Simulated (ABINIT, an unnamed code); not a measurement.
# RbCl (Pm-3m): response to strain, field and displacements, part 2 of 3

How stiff is RbCl (Pm-3m), and how do its ions respond?

ABINIT 10.8.3; DFT LDA, scalar-relativistic, plane waves, PseudoDojo norm-conserving pseudopotentials.

So far. Step 5 (Zone-centre response): The acoustic modes at Γ come out as far as 0.5 cm⁻¹ from zero, where they should vanish, a small numerical error; the Born charges miss their sum rule by 0.0011 e, which is good. The relaxed cell has a = 3.785 Å (conventional setting).

## 6. Zone-centre analysis

anaddb reads the merged derivatives, imposes the acoustic sum rule and charge neutrality, and adds the LO-TO term along chosen directions. Relaxed-ion constants follow from the clamped ones, the internal strain and the force constants.

anaddb.abi

```
ddb_filepath "gamma_DDB"
output_file "anaddb.abo"
outdata_prefix "anaddb"
asr 1
chneut 1
enunit 2
eivec 1
nph1l 1
qph1l 0.0 0.0 0.0 1.0
dieflag 3
nph2l 3
qph2l 
    1.0 0.0 0.0 0.0
    0.0 0.0 1.0 0.0
    1.0 1.0 1.0 0.0
elaflag 3
instrflag 1
```

mrgddb.in

```
gamma_DDB
merged
2
dfpt_gammao_DS2_DDB
gso_DDB
```

Command:

```
$ mrgddb < mrgddb.in > mrgddb.log
$ OMP_NUM_THREADS=1 anaddb anaddb.abi > anaddb.log
```

anaddb.abo, the main output file:

```text
[banners, grids, parts of the stress and lines that vanish by symmetry left out]
-outvars_anaddb: echo values of input variables ----------------------

 Flags :
[...]
Dielectric Tensor and Effective Charges
[...]
Effective charge tensors after
[...]
Phonon wavevector (reduced coordinates) :  0.00000  0.00000  0.00000
 Phonon energies in Hartree :
[...]
Phonon energies in meV     :
-  0.000000E+00  0.000000E+00  0.000000E+00  1.489136E+01  1.489136E+01
-  1.489136E+01
 Phonon frequencies in cm-1    :
-  0.000000E+00  0.000000E+00  0.000000E+00  1.201070E+02  1.201070E+02
-  1.201070E+02
 Phonon frequencies in Thz     :
-  0.000000E+00  0.000000E+00  0.000000E+00  3.600716E+00  3.600716E+00
-  3.600716E+00
 Phonon energies in Kelvin  :
-  0.000000E+00  0.000000E+00  0.000000E+00  1.728071E+02  1.728071E+02
-  1.728071E+02
[...]
-  1  0.00000000E+00  0.00000000E+00  2.12995258E-03
-     0.00000000E+00  0.00000000E+00  0.00000000E+00
-  2  0.00000000E+00  0.00000000E+00  2.12995338E-03
-     0.00000000E+00  0.00000000E+00  0.00000000E+00
[...]
-  1  0.00000000E+00  2.12995258E-03  0.00000000E+00
-     0.00000000E+00  0.00000000E+00  0.00000000E+00
-  2  0.00000000E+00  2.12995338E-03  0.00000000E+00
-     0.00000000E+00  0.00000000E+00  0.00000000E+00
[...]
-  1  2.12995258E-03  0.00000000E+00  0.00000000E+00
-     0.00000000E+00  0.00000000E+00  0.00000000E+00
-  2  2.12995338E-03  0.00000000E+00  0.00000000E+00
-     0.00000000E+00  0.00000000E+00  0.00000000E+00
[...]
-  1  0.00000000E+00  0.00000000E+00 -1.37180851E-03
-     0.00000000E+00  0.00000000E+00  0.00000000E+00
-  2  0.00000000E+00  0.00000000E+00  3.30709399E-03
-     0.00000000E+00  0.00000000E+00  0.00000000E+00
[...]
-  1  0.00000000E+00  1.37180851E-03  0.00000000E+00
-     0.00000000E+00  0.00000000E+00  0.00000000E+00
-  2  0.00000000E+00 -3.30709399E-03  0.00000000E+00
-     0.00000000E+00  0.00000000E+00  0.00000000E+00
[...]
-  1  1.37180851E-03  0.00000000E+00  0.00000000E+00
-     0.00000000E+00  0.00000000E+00  0.00000000E+00
-  2 -3.30709399E-03  0.00000000E+00  0.00000000E+00
-     0.00000000E+00  0.00000000E+00  0.00000000E+00
[...]
-     1          0.000000    -0.000000    -0.000000     0.000000
-     2         -0.000000    -0.000000     0.000000     0.000000
-     3         -0.000000     0.000000    -0.000000     0.000000
-     4          0.000000     0.000009    -1.612227     1.612227
-     5          0.000001     1.612227     0.000009     1.612227
-     6          1.612227    -0.000001    -0.000000     1.612227
[...]
-   1     Real    0.0000E+00  0.0000E+00  0.0000E+00  0.0000E+00  0.0000E+00  0.0000E+00  0.0000E+00
[...]
-   2     Real    0.0000E+00  0.0000E+00  0.0000E+00  0.0000E+00  0.0000E+00  0.0000E+00  0.0000E+00
[...]
-   3     Real    0.0000E+00  0.0000E+00  0.0000E+00  0.0000E+00  0.0000E+00  0.0000E+00  0.0000E+00
[...]
-   4     Real    0.0000E+00  0.0000E+00  3.3319E-05  0.0000E+00  0.0000E+00 -1.8865E-10  3.3319E-05
[...]
-   5     Real    0.0000E+00  3.3319E-05  0.0000E+00  1.1354E-11  0.0000E+00  1.8865E-10  3.3319E-05
[...]
-   6     Real    3.3319E-05  0.0000E+00  0.0000E+00 -1.1354E-11  0.0000E+00  0.0000E+00  3.3319E-05
[...]
Phonon at Gamma, with non-analyticity in the
[...]
Phonon energies in Hartree :
[...]
Phonon energies in meV     :
-  0.000000E+00  0.000000E+00  0.000000E+00  1.489136E+01  1.489136E+01
-  2.266186E+01
 Phonon frequencies in cm-1    :
-  0.000000E+00  0.000000E+00  0.000000E+00  1.201070E+02  1.201070E+02
-  1.827802E+02
 Phonon frequencies in Thz     :
-  0.000000E+00  0.000000E+00  0.000000E+00  3.600716E+00  3.600716E+00
-  5.479613E+00
 Phonon energies in Kelvin  :
-  0.000000E+00  0.000000E+00  0.000000E+00  1.728071E+02  1.728071E+02
-  2.629800E+02
[...]
-  1  0.00000000E+00  0.00000000E+00  2.12995258E-03
-     0.00000000E+00  0.00000000E+00  0.00000000E+00
-  2  0.00000000E+00  0.00000000E+00  2.12995338E-03
-     0.00000000E+00  0.00000000E+00  0.00000000E+00
[...]
Phonon at Gamma, with non-analyticity in the
[...]
Phonon energies in Hartree :
[...]
Phonon energies in meV     :
-  0.000000E+00  0.000000E+00  0.000000E+00  1.489136E+01  1.489136E+01
-  2.266186E+01
 Phonon frequencies in cm-1    :
-  0.000000E+00  0.000000E+00  0.000000E+00  1.201070E+02  1.201070E+02
-  1.827802E+02
 Phonon frequencies in Thz     :
-  0.000000E+00  0.000000E+00  0.000000E+00  3.600716E+00  3.600716E+00
-  5.479613E+00
 Phonon energies in Kelvin  :
-  0.000000E+00  0.000000E+00  0.000000E+00  1.728071E+02  1.728071E+02
-  2.629800E+02
[...]
Phonon at Gamma, with non-analyticity in the
[...]
Phonon energies in Hartree :
[...]
Phonon energies in meV     :
-  0.000000E+00  0.000000E+00  0.000000E+00  1.489136E+01  1.489136E+01
-  2.266186E+01
 Phonon frequencies in cm-1    :
-  0.000000E+00  0.000000E+00  0.000000E+00  1.201070E+02  1.201070E+02
-  1.827802E+02
 Phonon frequencies in Thz     :
-  0.000000E+00  0.000000E+00  0.000000E+00  3.600716E+00  3.600716E+00
-  5.479613E+00
 Phonon energies in Kelvin  :
-  0.000000E+00  0.000000E+00  0.000000E+00  1.728071E+02  1.728071E+02
-  2.629800E+02
[...]
-  1  6.55079225E-07 -2.12995161E-03 -1.96589853E-06
-     0.00000000E+00  0.00000000E+00  0.00000000E+00
-  2  6.55232430E-07 -2.12995227E-03 -1.96574632E-06
-     0.00000000E+00  0.00000000E+00  0.00000000E+00
[...]
-  1  2.12995246E-03  6.54717079E-07  4.89878160E-07
-     0.00000000E+00  0.00000000E+00  0.00000000E+00
-  2  2.12995312E-03  6.54564382E-07  4.89725401E-07
-     0.00000000E+00  0.00000000E+00  0.00000000E+00
[...]
-  1  1.51208921E-04  8.85530907E-04 -1.03673983E-03
-     0.00000000E+00  0.00000000E+00  0.00000000E+00
-  2 -3.64527635E-04 -2.13479791E-03  2.49932554E-03
-     0.00000000E+00  0.00000000E+00  0.00000000E+00
[...]
-  1  1.10982353E-03 -6.85862530E-04 -4.23960997E-04
-     0.00000000E+00  0.00000000E+00  0.00000000E+00
-  2 -2.67551242E-03  1.65344640E-03  1.02206602E-03
-     0.00000000E+00  0.00000000E+00  0.00000000E+00
[...]
Direction                     Dielectric constant
[...]
Elastic Tensor (clamped ion) (unit:10^2GP):
[...]
Elastic Tensor (relaxed ion) (unit:10^2GP):
[...]
0.0000000  -0.0000000   0.0000000   0.0000000   7.4257639  -0.0000000
  -0.0000000  -0.0000000   0.0000000  -0.0000000  -0.0000000   7.4257620
-
```

This step gave:

| Property | Result |
| --- | --- |
| mean static dielectric constant | 6.722 |
| highest mode moved by the LO-TO term | 182.8 cm⁻¹ |

No LO-TO term; unit eigenvectors of the mass-weighted matrix, from anaddb's displacements. Modes at Γ, with each element's share of the kinetic energy:

```
mode  frequency (cm⁻¹)  symmetry  Rb %  Cl %
   1               0.0  acoustic    71    29
   2               0.0  acoustic    71    29
   3               0.0  acoustic    71    29
   4             120.1       T1u    29    71
   5             120.1       T1u    29    71
   6             120.1       T1u    29    71
```

Displacements in mode 4 (120.1 cm⁻¹), the largest set to 1:
```
Rb1  0.00  0.00 -0.41
Cl2  0.00  0.00  1.00
```

Trace of the oscillator strength, degenerate modes summed. Infrared lines, with heights relative to the strongest:

```
position (cm⁻¹)  lines merged  IR intensity, relative
            120             3                     100
```

Static dielectric tensor (ions relaxed, fixed cell):

```
6.72 0.00 0.00
0.00 6.72 0.00
0.00 0.00 6.72
```

C, clamped ions (GPa):

```
52.86 14.18 14.18  0.00  0.00  0.00
14.18 52.86 14.18  0.00  0.00  0.00
14.18 14.18 52.86  0.00  0.00  0.00
 0.00  0.00  0.00 13.47  0.00  0.00
 0.00  0.00  0.00  0.00 13.47  0.00
 0.00  0.00  0.00  0.00  0.00 13.47
```

C, relaxed ions (GPa):

```
52.86 14.18 14.18  0.00  0.00  0.00
14.18 52.86 14.18  0.00  0.00  0.00
14.18 14.18 52.86  0.00  0.00  0.00
 0.00  0.00  0.00 13.47  0.00  0.00
 0.00  0.00  0.00  0.00 13.47  0.00
 0.00  0.00  0.00  0.00  0.00 13.47
```

The rule moves no optical mode by more than 0.1 cm⁻¹.

## 7. Sum rules set otherwise (asr 0)

Without the rule the raw error of the acoustic modes shows.

Changes to anaddb.abi since step 6:

```diff
@@ -3,4 +3,4 @@
 outdata_prefix "anaddb"
-asr 1
-chneut 1
+asr 0
+chneut 0
 enunit 2
```

mrgddb.in is that of step 6.

anaddb.abo, the main output file:

```text
[banners, grids, parts of the stress and lines that vanish by symmetry left out]
-outvars_anaddb: echo values of input variables ----------------------

 Flags :
[...]
Dielectric Tensor and Effective Charges
[...]
Effective charge tensors after
[...]
Phonon wavevector (reduced coordinates) :  0.00000  0.00000  0.00000
 Phonon energies in Hartree :
[...]
Phonon energies in meV     :
- -6.515439E-02 -6.515438E-02 -6.515435E-02  1.489104E+01  1.489104E+01
-  1.489104E+01
 Phonon frequencies in cm-1    :
- -5.255056E-01 -5.255055E-01 -5.255053E-01  1.201043E+02  1.201043E+02
-  1.201043E+02
 Phonon frequencies in Thz     :
- -1.575426E-02 -1.575426E-02 -1.575425E-02  3.600636E+00  3.600636E+00
-  3.600636E+00
 Phonon energies in Kelvin  :
- -7.560854E-01 -7.560852E-01 -7.560849E-01  1.728033E+02  1.728033E+02
-  1.728033E+02
[...]
-  1  0.00000000E+00  0.00000000E+00  2.12991473E-03
-     0.00000000E+00  0.00000000E+00  0.00000000E+00
-  2  0.00000000E+00  0.00000000E+00  2.13004462E-03
-     0.00000000E+00  0.00000000E+00  0.00000000E+00
[...]
-  1  0.00000000E+00 -2.12991473E-03  0.00000000E+00
-     0.00000000E+00  0.00000000E+00  0.00000000E+00
-  2  0.00000000E+00 -2.13004462E-03  0.00000000E+00
-     0.00000000E+00  0.00000000E+00  0.00000000E+00
[...]
-  1  2.12991473E-03  0.00000000E+00  0.00000000E+00
-     0.00000000E+00  0.00000000E+00  0.00000000E+00
-  2  2.13004462E-03  0.00000000E+00  0.00000000E+00
-     0.00000000E+00  0.00000000E+00  0.00000000E+00
[...]
-  1  0.00000000E+00  0.00000000E+00  1.37186728E-03
-     0.00000000E+00  0.00000000E+00  0.00000000E+00
-  2  0.00000000E+00  0.00000000E+00 -3.30703523E-03
-     0.00000000E+00  0.00000000E+00  0.00000000E+00
[...]
-  1  0.00000000E+00 -1.37186728E-03  0.00000000E+00
-     0.00000000E+00  0.00000000E+00  0.00000000E+00
-  2  0.00000000E+00  3.30703523E-03  0.00000000E+00
-     0.00000000E+00  0.00000000E+00  0.00000000E+00
[...]
-  1  1.37186728E-03  0.00000000E+00  0.00000000E+00
-     0.00000000E+00  0.00000000E+00  0.00000000E+00
-  2 -3.30703523E-03  0.00000000E+00  0.00000000E+00
-     0.00000000E+00  0.00000000E+00  0.00000000E+00
[...]
-     1          0.000000     0.000000     0.000758     0.000758
-     2          0.000000    -0.000758     0.000000     0.000758
-     3          0.000758     0.000000    -0.000000     0.000758
-     4          0.000000     0.000000     1.611931     1.611931
-     5          0.000000    -1.611931     0.000000     1.611931
-     6          1.611931     0.000000    -0.000000     1.611931
[...]
-   1     Real    0.0000E+00  0.0000E+00  5.2184E-12  0.0000E+00  0.0000E+00  0.0000E+00  5.2184E-12
[...]
-   2     Real    0.0000E+00  5.2184E-12  0.0000E+00  0.0000E+00  0.0000E+00  0.0000E+00  5.2184E-12
[...]
-   3     Real    5.2184E-12  0.0000E+00  0.0000E+00  0.0000E+00  0.0000E+00  0.0000E+00  5.2184E-12
[...]
-   4     Real    0.0000E+00  0.0000E+00  3.3307E-05  0.0000E+00  0.0000E+00  0.0000E+00  3.3307E-05
[...]
-   5     Real    0.0000E+00  3.3307E-05  0.0000E+00 -5.7573E-12  0.0000E+00  0.0000E+00  3.3307E-05
[...]
-   6     Real    3.3307E-05  0.0000E+00  0.0000E+00  5.7573E-12  0.0000E+00  0.0000E+00  3.3307E-05
[...]
Phonon at Gamma, with non-analyticity in the
[...]
Phonon energies in Hartree :
[...]
Phonon energies in meV     :
- -6.515439E-02 -6.515438E-02 -6.500271E-02  1.489104E+01  1.489104E+01
-  2.265917E+01
 Phonon frequencies in cm-1    :
- -5.255056E-01 -5.255055E-01 -5.242822E-01  1.201043E+02  1.201043E+02
-  1.827585E+02
 Phonon frequencies in Thz     :
- -1.575426E-02 -1.575426E-02 -1.571758E-02  3.600636E+00  3.600636E+00
-  5.478962E+00
 Phonon energies in Kelvin  :
- -7.560854E-01 -7.560852E-01 -7.543251E-01  1.728033E+02  1.728033E+02
-  2.629487E+02
[...]
-  1  0.00000000E+00  0.00000000E+00  2.12991473E-03
-     0.00000000E+00  0.00000000E+00  0.00000000E+00
-  2  0.00000000E+00  0.00000000E+00  2.13004462E-03
-     0.00000000E+00  0.00000000E+00  0.00000000E+00
[...]
Phonon at Gamma, with non-analyticity in the
[...]
Phonon energies in Hartree :
[...]
Phonon energies in meV     :
- -6.515438E-02 -6.515435E-02 -6.500275E-02  1.489104E+01  1.489104E+01
-  2.265917E+01
 Phonon frequencies in cm-1    :
- -5.255055E-01 -5.255053E-01 -5.242825E-01  1.201043E+02  1.201043E+02
-  1.827585E+02
 Phonon frequencies in Thz     :
- -1.575426E-02 -1.575425E-02 -1.571759E-02  3.600636E+00  3.600636E+00
-  5.478962E+00
 Phonon energies in Kelvin  :
- -7.560852E-01 -7.560849E-01 -7.543256E-01  1.728033E+02  1.728033E+02
-  2.629487E+02
[...]
Phonon at Gamma, with non-analyticity in the
[...]
Phonon energies in Hartree :
[...]
Phonon energies in meV     :
- -6.515439E-02 -6.515436E-02 -6.500273E-02  1.489104E+01  1.489104E+01
-  2.265917E+01
 Phonon frequencies in cm-1    :
- -5.255056E-01 -5.255054E-01 -5.242824E-01  1.201043E+02  1.201043E+02
-  1.827585E+02
 Phonon frequencies in Thz     :
- -1.575426E-02 -1.575426E-02 -1.571759E-02  3.600636E+00  3.600636E+00
-  5.478962E+00
 Phonon energies in Kelvin  :
- -7.560853E-01 -7.560850E-01 -7.543254E-01  1.728033E+02  1.728033E+02
-  2.629487E+02
[...]
-  1  1.72615597E-03 -1.04551669E-03 -6.81041230E-04
-     0.00000000E+00  0.00000000E+00  0.00000000E+00
-  2  1.72626118E-03 -1.04558052E-03 -6.81082830E-04
-     0.00000000E+00  0.00000000E+00  0.00000000E+00
[...]
-  1  1.22972554E-03  1.22947243E-03  1.22938810E-03
-     0.00000000E+00  0.00000000E+00  0.00000000E+00
-  2  1.23040801E-03  1.23015489E-03  1.23007055E-03
-     0.00000000E+00  0.00000000E+00  0.00000000E+00
[...]
-  1  1.51251177E-04  8.85546729E-04 -1.03679791E-03
-     0.00000000E+00  0.00000000E+00  0.00000000E+00
-  2 -3.64607408E-04 -2.13470667E-03  2.49931408E-03
-     0.00000000E+00  0.00000000E+00  0.00000000E+00
[...]
-  1  1.10986619E-03 -6.85920458E-04 -4.23945734E-04
-     0.00000000E+00  0.00000000E+00  0.00000000E+00
-  2 -2.67545313E-03  1.65348584E-03  1.02196729E-03
-     0.00000000E+00  0.00000000E+00  0.00000000E+00
[...]
Direction                     Dielectric constant
[...]
Elastic Tensor (clamped ion) (unit:10^2GP):
[...]
Elastic Tensor (relaxed ion) (unit:10^2GP):
[...]
0.0000000  -0.0000000   0.0000000   0.0000000   7.4257639  -0.0000000
  -0.0000000  -0.0000000   0.0000000  -0.0000000  -0.0000000   7.4257620
-
```

Read from the output:

```yaml
mean_static_dielectric_constant: 6.721
```

Zone-centre frequencies as printed; negative means imaginary. Modes:

```
mode  frequency (cm⁻¹)
   1             -0.53
   2             -0.53
   3             -0.53
   4             120.1
   5             120.1
   6             120.1
```

(Continued in part 3 of 3.)

[Host names and launcher messages were left out of these logs when they were recorded.]

[Logs are printed without paths, hosts, clocks, repeated set-up lines and the standing remarks that a program may print on its own settings, such as how far it seeks lower states.]

[Hosts, paths, dates, database ids (printed as entryN), source tags and the programs' standing remarks are cut or masked in the printed files.]
